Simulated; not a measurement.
# AlP (F-43m): modes against biaxial strain in the (001) plane, part 2 of 3

Wanted: the shifts of the zone-centre modes of AlP (F-43m) with strain.

DFT PBE, scalar-relativistic, plane waves, PAW; PAW set soft_1.

So far. Step 3 (Tight relaxation): The forces vanish by symmetry and the pressure is 0.006 GPa, within the tolerances set. The cell now holds 20.88 Å³/atom.

The database entry behind the starting cell differs from later determinations by our own check (0.1 to 0.3 % short, probably kX units), so it need not match the best structure at ambient conditions.

### Step 4. Zone-centre response at rest

The modes at rest are the reference of the series, and the response to a field gives the dielectric tensor and the Born charges.

input.yaml

```yaml
crystal:
  lattice:
    - [0.0, 2.7535785374, 2.7535785374]
    - [2.7535785374, 0.0, 2.7535785374]
    - [2.7535785374, 2.7535785374, 0.0]
  atoms:
    - { symbol: Al, position: [0.0, 0.0, 0.0] }
    - { symbol: P, position: [0.75, 0.75, 0.75] }
kpoints:
  mp_grid: { grid: [12, 12, 12] }
hamiltonian:
  xc: pbe
  pseudopotentials: { kind: paw, paw: { folder: soft_1 } }
scf:
  occupations: { method: fixed }
output:
  eigenvalues: true
phonons:
  method: dfpt
  dielectric: true
  rigid_motions: translations
```

Launch:

```bash
$ dft run input.yaml --threads 4 --pin off --max-ram 10240MiB --backend cpu --events-out ev --progress --plain --runs-dir out
```

Numbers of over 12 decimals in the logs are rounded to 6 here.

Output:

```text
[...]
Crystal: 2 atoms, lattice volume = 41.756 Å³
Basis set: ecut = 420 eV, 869 PW (Γ), exchange–correlation on 54×54×54 points (8 copies of the dense FFT grid, shifted against one another)
Bands: 8, of which v1, the nominal top of the filled ones, is band 4 counted from 1 (3 counted from 0)
Symmetry: 24 space group operations
k-points: 280 of 1728 (irreducible under 4 space group operations, time reversal used)
[...]
SCF iter   1: F=—  HF=-1294.710626 eV  |F-HF|=—  |Δ(HF+E_count)|=         —  Δρ=4.35e-2  dr2=1.04e0  ethr=3.10e-3  ⟨swp⟩=5.4  Hψ=16572  notcnv=0  defer=529
[...]
SCF iter   8: F=-1294.445861 eV  HF=-1294.445861 eV  |F-HF|=2.27e-13  |Δ(HF+E_count)|=  9.50e-11  Δρ=1.62e-7  dr2=7.35e-12  ethr=1.25e-12  ⟨swp⟩=10.5  Hψ=18977  notcnv=0
SCF 1 converged in 8 iterations: F = -1294.445861 eV  dr2 = 7.35e-12
[...]
NSCF: frozen V_eff on 1 k-points
DFPT response loops at Γ: preconditioner auto → none (the input reference at scf.mixing.eps_inf says where Resta's filter doesn't serve); β = 0.50; Broyden in place of MSR1
── the response to a field inside a basis, on 12×12×12 k-points: an SCF that follows is theirs, and a resumed run solves both again ──
Bands: 5, of which v1, the nominal top of the filled ones, is band 4 counted from 1 (3 counted from 0)
k-points: 182 of 1728 (irreducible under 6 space group operations, time reversal used)
[...]
Eigensolver: Dense (182 Hₖ)
SCF iter   1: F=—  HF=-1294.445346 eV  |F-HF|=—  |Δ(HF+E_count)|=         —  Δρ=2.12e-5  dr2=4.49e-8  ethr=1.00e-1
[...]
SCF iter   2: F=-1294.445347 eV  HF=-1294.445346 eV  |F-HF|=1.01e-7  |Δ(HF+E_count)|=   2.91e-7  Δρ=1.09e-5  dr2=1.17e-8  ethr=5.61e-10
SCF 1 converged in 2 iterations: F = -1294.445347 eV  dr2 = 1.17e-8
[...]
SCF converged after 8 iterations
Free energy (F): -1294.445861 eV
[...]
Internal energy: -1294.445861 eV  (E = F + TS)
E sigma→0 (E₀):  -1294.445861 eV
Fermi energy:    4.786908 eV
[...]
--- Band table (eV; the first three rows and the last of 280) ---
[...]
--- Phonons (Γ-DFPT): 2 representative perturbations + reference, on 280 of 1728 k-points (Σ response iterations 6) ---
  k mesh reduced under 4 symmetry operations, with k and −k counted as one. Each operation leaves every solved perturbation unchanged. A smaller set is not considered because the run solves the response to a homogeneous field
  ASR residual: 3.167e-5 → 0.000e0 eV/Å²; symmetrization residual: 5.355e-7 eV/Å²
  ASR residual per site (eV/Å²): 1.56e-5 3.17e-5
  Γ frequencies (cm⁻¹): 0.00 0.00 0.00 426.46 426.46 426.46
  ε∞ (high-frequency dielectric tensor):
        8.119307     0.000000     0.000000
        0.000000     8.119307     0.000000
        0.000000     0.000000     8.119307
  ε⁰ (static dielectric tensor: ions relaxed, cell fixed):
       10.383145     0.000000     0.000000
        0.000000    10.383145    -0.000000
        0.000000    -0.000000    10.383145
  ε⁰ − ε∞ (ionic part):
        2.263838     0.000000    -0.000000
        0.000000     2.263838    -0.000000
       -0.000000    -0.000000     2.263838
  softest optical mode at Γ: 426.46 cm⁻¹; the repairs (sum rule, projections) moved no ω² at Γ by more than (0.56 cm⁻¹)²
  Born effective charges Z* (e; rows j = field, columns β = displacement):
    site 0:
         2.24459    0.00000   -0.00000
         0.00000    2.24459    0.00000
        -0.00000    0.00000    2.24459
    site 1:
        -2.24459   -0.00000    0.00000
        -0.00000   -2.24459   -0.00000
         0.00000   -0.00000   -2.24459
  Z* charge neutrality: 1.763e-5 e pre-enforcement
  solved inside a basis spanned on kpoints, on 12×12×12 k-points, its susceptibility summed on 16×16×16: ε∞ is read to err by 2.2e-2, Z* by 7.2e-3 e (field_mesh: kpoints solves on kpoints); Z* is corrected for what the basis lacks
  optical modes at Γ without the LO–TO term, one row a degenerate level:
      ω (cm⁻¹)  modes    IR ((D/Å)²/amu)
        426.46      3            24.1819
  optical modes at Γ + LO–TO along q̂ = [1.0000, 0.0000, 0.0000]:
      ω (cm⁻¹)  modes    IR ((D/Å)²/amu)
        426.46      2            16.1213
        482.26      1             8.0606
  optical modes at Γ + LO–TO along q̂ = [0.0000, 1.0000, 0.0000]:
      ω (cm⁻¹)  modes    IR ((D/Å)²/amu)
        426.46      2            16.1213
        482.26      1             8.0606
  optical modes at Γ + LO–TO along q̂ = [0.0000, 0.0000, 1.0000]:
      ω (cm⁻¹)  modes    IR ((D/Å)²/amu)
        426.46      2            16.1213
        482.26      1             8.0606
```

It took 17 s on 4 threads of Arm Neoverse V1, shared host; peak memory 0.58 GiB; 64 s of CPU time.

This step gave:

* sum-rule residual before enforcement: 3.17e-5 eV/Å²
* miss of the charge sum rule: 1.76e-5 e
* estimated error of the dielectric tensor: 0.02183
* estimated error of the Born charges: 0.007236 e
* point group: -43m
* highest optical mode at the zone centre (no LO-TO term): 426.5 cm⁻¹
* lowest optical zone-centre mode: 426.5 cm⁻¹
* mean high-frequency dielectric constant: 8.119
* largest Born charge (third of the trace): 2.245 e
* mean static dielectric constant: 10.38
* top of the zone-centre spectrum with the field: 482.3 cm⁻¹

Without the LO-TO term. Patterns of degenerate modes are one choice out of their space. Modes at Γ, with each element's share of the kinetic energy:

| mode | frequency (cm⁻¹) | symmetry | Al % | P % |
| --- | --- | --- | --- | --- |
| 1 | 0.0 | acoustic | 47 | 53 |
| 2 | 0.0 | acoustic | 47 | 53 |
| 3 | 0.0 | acoustic | 47 | 53 |
| 4 | 426.5 | T2 | 53 | 47 |
| 5 | 426.5 | T2 | 53 | 47 |
| 6 | 426.5 | T2 | 53 | 47 |

Displacements in mode 4 (426.5 cm⁻¹), the largest set to 1:
```
Al1  0.00  1.00 -0.10
P2   0.00 -0.87  0.09
```

Optical modes at the zone centre, without and with the macroscopic field of the longitudinal modes; each column is sorted by frequency, so a row need not hold one and the same mode. Modes with and without the field, by row:

| rank among optical modes | no field (cm⁻¹) | q along (1, 0, 0) (cm⁻¹) |
| --- | --- | --- |
| 1 | 426.5 | 426.5 |
| 2 | 426.5 | 426.5 |
| 3 | 426.5 | 482.3 |

Born charge (rows field, columns displacement) (e), principal values of the symmetric part by kind of site:

| atom | atoms with these values | low | middle | high | mean |
| --- | --- | --- | --- | --- | --- |
| Al1 | 1 | 2.24 | 2.24 | 2.24 | 2.24 |
| P2 | 1 | -2.24 | -2.24 | -2.24 | -2.24 |

In full for P2:

```
-2.24  0.00  0.00
 0.00 -2.24  0.00
 0.00  0.00 -2.24
```

High-frequency dielectric tensor:

```
8.12 0.00 0.00
0.00 8.12 0.00
0.00 0.00 8.12
```

Static dielectric tensor (ions relaxed, fixed cell):

```
10.38  0.00  0.00
 0.00 10.38  0.00
 0.00  0.00 10.38
```

Transverse modes. Infrared lines, with heights relative to the strongest:

| position (cm⁻¹) | label | relative intensity |
| --- | --- | --- |
| 426 | T2 | 100 |

Before it was imposed, the acoustic sum rule was missed by 3.2e-5 eV/Å² and the charge sum rule by 1.8e-5 e. Small misses are needed for a sound result but don't prove that mesh and cutoff are converged. The lowest optical mode is real, 426 cm⁻¹.

### Step 5. A member of the series: biaxial strain of +4 % in the (001) plane

The cell takes a biaxial strain of +4 % in the (001) plane. The strained lengths are held, while the rest of the cell and the atoms relax.

input.yaml, the sections that differ from step 4:

```yaml
crystal:
  lattice:
    - [0.0, 2.863721679, 2.6703496729]
    - [2.863721679, 0.0, 2.6703496729]
    - [2.863721679, 2.863721679, 0.0]
  atoms:
    - { symbol: Al, position: [0.0, 0.0, 0.0] }
    - { symbol: P, position: [0.75, 0.75, 0.75] }
  conventional_axes: [[-1, 1, 1], [1, -1, 1], [1, 1, -1]]
output:
  forces: true
  stress: true
  eigenvalues: true
relax:
  adjacent_minimum: "off"
  f_tol: 0.001
  max_steps: 60
  cell: { stress_tol: 0.01, fix: [a, b, gamma] }
# kpoints, hamiltonian, scf: as in step 4
# phonons: removed
```

Output:

```text
[...]
Crystal: 2 atoms, lattice volume = 43.799 Å³
Basis set: ecut = 420 eV, 869 PW (Γ), exchange–correlation on 54×54×60 points (8 copies of the dense FFT grid, shifted against one another)
Bands: 8, of which v1, the nominal top of the filled ones, is band 4 counted from 1 (3 counted from 0)
Symmetry: 8 space group operations
[...]
k-points: 163 of 1728 (time reversal used)
[...]
P = ⅓ Tr σ = -3.0105 GPa (-30.105 kbar)
--- Band table (eV; the first three rows and the last of 163) ---
[...]
--- Relaxed structure (3 steps of the walk, 3 accepted, 1 SCFs on fresh bases) ---
[...]
cell:  # Å, volume = 43.3199 Å³
    - [0, 2.863721679, 2.641169]
    - [2.863721679, 0, 2.641169]
    - [2.863721679, 2.863721679, 0]
  atoms:
    - { symbol: Al, position: [0, 0, 0] }
    - { symbol: P, position: [0.750000, 0.750000, 0.750000] }
[key lines of the parts left out:]
SCF converged after 6 iterations
Free energy (F): -1294.397013 eV
Fermi energy:    4.679287 eV
```

It took 7.3 s on 4 threads; peak memory 0.41 GiB.

Step by step:

| step | energy less that of the first step (eV) | largest force component (eV/Å) | pressure (GPa) | volume (Å³) |
| --- | --- | --- | --- | --- |
| 1 | 0.0000 | 0.0000 | -3.71 | 43.80 |
| 2 | -0.0015 | 0.0000 | -3.18 | 43.43 |
| 3 | -0.0016 | 0.0000 | -3.01 | 43.32 |
| 4* | -0.0016 | 0.0000 | -3.01 | 43.32 |

Relaxation steps marked * repeat the geometry before them on a plane-wave basis chosen anew for their cell, so energy and pressure can jump there.

The run keeps the 8 symmetry operations that it works with, so distortions that break them were not tested.

| conventional cell, symmetrised | before | after | change |
| --- | --- | --- | --- |
| a (Å) | 4.050 | 4.050 | +0.0 % |
| b (Å) | 4.050 | 4.050 | +0.0 % |
| c (Å) | 5.341 | 5.282 | -1.1 % |
| volume (Å³/atom) | 21.90 | 21.66 | -1.1 % |

The relaxed structure:

```xyz
2
Lattice="0.0000 2.8637 2.6412 2.8637 0.0000 2.6412 2.8637 2.8637 0.0000" Properties=species:S:1:pos:R:3 pbc="T T T"
Al    0.0000    0.0000    0.0000
P     4.2956    4.2956    3.9618
```

Numbers from this step:

```
pressure          : -3.010 GPa
gap on the k-mesh : 1.241 eV
volume per atom   : 21.66 Å³
```

The forces vanish by symmetry.

The cell shrank by 1.1 % in volume.

### Step 6. Modes of this member: biaxial strain of +4 % in the (001) plane

The zone-centre modes follow for biaxial strain of +4 % in the (001) plane, with the response to a field.

input.yaml, the sections that differ from step 5:

```yaml
crystal:
  lattice:
    - [0.0, 2.863721679, 2.6411693168]
    - [2.863721679, 0.0, 2.6411693168]
    - [2.863721679, 2.863721679, 0.0]
  atoms:
    - { symbol: Al, position: [0.0, 0.0, 0.0] }
    - { symbol: P, position: [0.75, 0.75, 0.75] }
output:
  eigenvalues: true
phonons:
  method: dfpt
  dielectric: true
  rigid_motions: translations
# kpoints, hamiltonian, scf: as in step 5
# relax: removed
```

Output:

```text
[...]
Crystal: 2 atoms, lattice volume = 43.320 Å³
Basis set: ecut = 420 eV, 853 PW (Γ), exchange–correlation on 60×60×60 points (8 copies of the dense FFT grid, shifted against one another)
Bands: 8, of which v1, the nominal top of the filled ones, is band 4 counted from 1 (3 counted from 0)
Symmetry: 8 space group operations
k-points: 868 of 1728 (irreducible under 1 space group operation, time reversal used)
[...]
SCF iter   1: F=—  HF=-1294.647551 eV  |F-HF|=—  |Δ(HF+E_count)|=         —  Δρ=4.17e-2  dr2=1.02e0  ethr=3.10e-3  ⟨swp⟩=5.3  Hψ=51222  notcnv=0  defer=1716
[...]
SCF iter   8: F=-1294.397013 eV  HF=-1294.397013 eV  |F-HF|=4.55e-13  |Δ(HF+E_count)|=  1.52e-10  Δρ=1.72e-7  dr2=8.45e-12  ethr=1.25e-12  ⟨swp⟩=10.2  Hψ=58762  notcnv=0
SCF 1 converged in 8 iterations: F = -1294.397013 eV  dr2 = 8.45e-12
[...]
Bands: 5, of which v1, the nominal top of the filled ones, is band 4 counted from 1 (3 counted from 0)
k-points: 468 of 1728 (irreducible under 2 space group operations, time reversal used)
[...]
Eigensolver: Dense (468 Hₖ)
SCF iter   1: F=—  HF=-1294.396570 eV  |F-HF|=—  |Δ(HF+E_count)|=         —  Δρ=2.41e-5  dr2=4.77e-8  ethr=1.00e-1
[...]
SCF iter   2: F=-1294.396571 eV  HF=-1294.396571 eV  |F-HF|=1.09e-7  |Δ(HF+E_count)|=   3.17e-7  Δρ=1.23e-5  dr2=1.24e-8  ethr=5.96e-10
SCF 1 converged in 2 iterations: F = -1294.396571 eV  dr2 = 1.24e-8
[...]
SCF converged after 8 iterations
Free energy (F): -1294.397013 eV
[...]
Internal energy: -1294.397013 eV  (E = F + TS)
E sigma→0 (E₀):  -1294.397013 eV
Fermi energy:    4.679287 eV
[...]
--- Band table (eV; the first three rows and the last of 868) ---
[...]
k mesh reduced under 1 symmetry operation, with k and −k counted as one. Each operation leaves every solved perturbation unchanged. A smaller set is not considered because the run solves the response to a homogeneous field
  ASR residual: 4.383e-5 → 0.000e0 eV/Å²; symmetrization residual: 1.144e-6 eV/Å²
  ASR residual per site (eV/Å²): 5.86e-6 4.38e-5
  Γ frequencies (cm⁻¹): 0.00 0.00 0.00 399.65 406.06 406.06
  ε∞ (high-frequency dielectric tensor):
        8.469582    -0.000000     0.000000
       -0.000000     8.469582     0.000000
        0.000000     0.000000     8.048905
  ε⁰ (static dielectric tensor: ions relaxed, cell fixed):
       11.206134    -0.000000     0.000000
       -0.000000    11.206134     0.000000
        0.000000     0.000000    10.184406
  ε⁰ − ε∞ (ionic part):
        2.736553    -0.000000     0.000000
       -0.000000     2.736553     0.000000
        0.000000     0.000000     2.135502
[...]
Born effective charges Z* (e; rows j = field, columns β = displacement):
    site 0:
         2.39337    0.00000   -0.00000
         0.00000    2.39337    0.00000
         0.00000    0.00000    2.08089
    site 1:
        -2.39337    0.00000    0.00000
         0.00000   -2.39337   -0.00000
        -0.00000   -0.00000   -2.08089
  Z* charge neutrality: 2.759e-4 e pre-enforcement
[...]
optical modes at Γ without the LO–TO term, one row a degenerate level:
      ω (cm⁻¹)  modes    IR ((D/Å)²/amu)
        399.65      1             6.9278
        406.06      2            18.3292
  optical modes at Γ + LO–TO along q̂ = [1.0000, 0.0000, 0.0000]:
      ω (cm⁻¹)  modes    IR ((D/Å)²/amu)
        399.65      1             6.9278
        406.06      1             9.1646
        467.08      1             9.1646
  optical modes at Γ + LO–TO along q̂ = [0.0000, 1.0000, 0.0000]:
      ω (cm⁻¹)  modes    IR ((D/Å)²/amu)
        399.65      1             6.9278
        406.06      1             9.1646
        467.08      1             9.1646
  optical modes at Γ + LO–TO along q̂ = [0.0000, 0.0000, 1.0000]:
      ω (cm⁻¹)  modes    IR ((D/Å)²/amu)
        406.06      2            18.3292
        449.55      1             6.9278
```

It took 61 s on 4 threads; peak memory 1.2 GiB.

Numbers from this step:

* sum-rule residual before enforcement: 4.38e-5 eV/Å²
* miss of the charge sum rule: 2.76e-4 e
* estimated error of the dielectric tensor: 0.02306
* estimated error of the Born charges: 0.007791 e
* point group: -42m
* highest optical mode at the zone centre (no LO-TO term): 406.1 cm⁻¹
* lowest optical zone-centre mode: 399.6 cm⁻¹
* mean high-frequency dielectric constant: 8.329
* largest Born charge (third of the trace): 2.289 e
* mean static dielectric constant: 10.87
* top of the zone-centre spectrum with the field: 467.1 cm⁻¹

Without the LO-TO term. Patterns of degenerate modes are one choice out of their space. Modes at Γ, with each element's share of the kinetic energy:

| mode | frequency (cm⁻¹) | symmetry | Al % | P % |
| --- | --- | --- | --- | --- |
| 1 | 0.0 | acoustic | 47 | 53 |
| 2 | 0.0 | acoustic | 47 | 53 |
| 3 | 0.0 | acoustic | 47 | 53 |
| 4 | 399.6 | B2 | 53 | 47 |
| 5 | 406.1 | E | 53 | 47 |
| 6 | 406.1 | E | 53 | 47 |

Transverse modes. Lines of the infrared spectrum (strongest = 100):

| position (cm⁻¹) | label | relative intensity |
| --- | --- | --- |
| 400 | B2 | 38 |
| 406 | E | 100 |

Without the LO-TO term the lowest optical mode is real, 400 cm⁻¹, and the highest lies at 406.1 cm⁻¹.

Between step 4 and this run (strain 4 %) the value for the highest optical mode at the zone centre (no LO-TO term) moves from 426 cm⁻¹ to 406 cm⁻¹ (-5 %).

### Step 7. Relaxation of a member: biaxial strain of -4 % in the (001) plane

The cell takes a biaxial strain of -4 % in the (001) plane. The strained lengths are held, while the rest of the cell and the atoms relax.

input.yaml, the sections that differ from step 6:

```yaml
crystal:
  lattice:
    - [0.0, 2.6434353958, 2.8318322834]
    - [2.6434353958, 0.0, 2.8318322834]
    - [2.6434353958, 2.6434353958, 0.0]
  atoms:
    - { symbol: Al, position: [0.0, 0.0, 0.0] }
    - { symbol: P, position: [0.75, 0.75, 0.75] }
  conventional_axes: [[-1, 1, 1], [1, -1, 1], [1, 1, -1]]
output:
  forces: true
  stress: true
  eigenvalues: true
relax:
  adjacent_minimum: "off"
  f_tol: 0.001
  max_steps: 60
  cell: { stress_tol: 0.01, fix: [a, b, gamma] }
# kpoints, hamiltonian, scf: as in step 6
# phonons: removed
```

Output:

```text
[...]
Crystal: 2 atoms, lattice volume = 39.576 Å³
Basis set: ecut = 420 eV, 781 PW (Γ), exchange–correlation on 54×54×50 points (8 copies of the dense FFT grid, shifted against one another)
Bands: 8, of which v1, the nominal top of the filled ones, is band 4 counted from 1 (3 counted from 0)
Symmetry: 8 space group operations
[...]
k-points: 163 of 1728 (time reversal used)
[...]
--- Band table (eV; the first three rows and the last of 163) ---
[...]
--- Relaxed structure (3 steps of the walk, 3 accepted, 1 SCFs on fresh bases) ---
[...]
cell:  # Å, volume = 39.9279 Å³
    - [-6.983137985782582e-19, 2.6434353958, 2.856992]
    - [2.6434353958, 0, 2.856992]
    - [2.6434353958, 2.6434353958, -6.51856193376327e-19]
  atoms:
    - { symbol: Al, position: [0, 0, 0] }
    - { symbol: P, position: [0.75, 0.75, 0.75] }
[key lines of the parts left out:]
SCF converged after 5 iterations
Free energy (F): -1294.388475 eV
Fermi energy:    5.372237 eV
P = ⅓ Tr σ = 3.8321 GPa (38.321 kbar)
```

It took 6.8 s on 4 threads; peak memory 0.39 GiB; 26 s of CPU time.

Relaxation path:

| step | energy less that of the first step (eV) | largest force component (eV/Å) | pressure (GPa) | volume (Å³) |
| --- | --- | --- | --- | --- |
| 1 | 0.0000 | 0.0000 | 4.77 | 39.58 |
| 2 | -0.0015 | 0.0000 | 4.00 | 39.86 |
| 3 | -0.0016 | 0.0000 | 3.83 | 39.93 |
| 4* | -0.0016 | 0.0000 | 3.83 | 39.93 |

Relaxation steps marked * repeat the geometry before them on a plane-wave basis chosen anew for their cell, so energy and pressure can jump there.

Forces are held to the 8 operations that the run works with; a distortion that breaks them can't arise in this run.

| conventional cell, symmetrised | before | after | change |
| --- | --- | --- | --- |
| a (Å) | 3.738 | 3.738 | -0.0 % |
| b (Å) | 3.738 | 3.738 | -0.0 % |
| c (Å) | 5.664 | 5.714 | +0.9 % |
| volume (Å³/atom) | 19.79 | 19.96 | +0.9 % |

The relaxed structure:

```xyz
2
Lattice="0.0000 2.6434 2.8570 2.6434 0.0000 2.8570 2.6434 2.6434 0.0000" Properties=species:S:1:pos:R:3 pbc="T T T"
Al    0.0000    0.0000    0.0000
P     3.9652    3.9652    4.2855
```

This step gave:

```
pressure          : 3.832 GPa
gap on the k-mesh : 1.272 eV
volume per atom   : 19.96 Å³
```

The forces vanish by symmetry.

(Part 2 of 3 ends here.)

[Logs are printed without paths, hosts, clocks, repeated set-up lines and the standing remarks that a program may print on its own settings, such as how far it seeks lower states.]

[Hosts, paths, dates, database ids (printed as entryN), source tags and the programs' standing remarks are cut or masked in the printed files.]
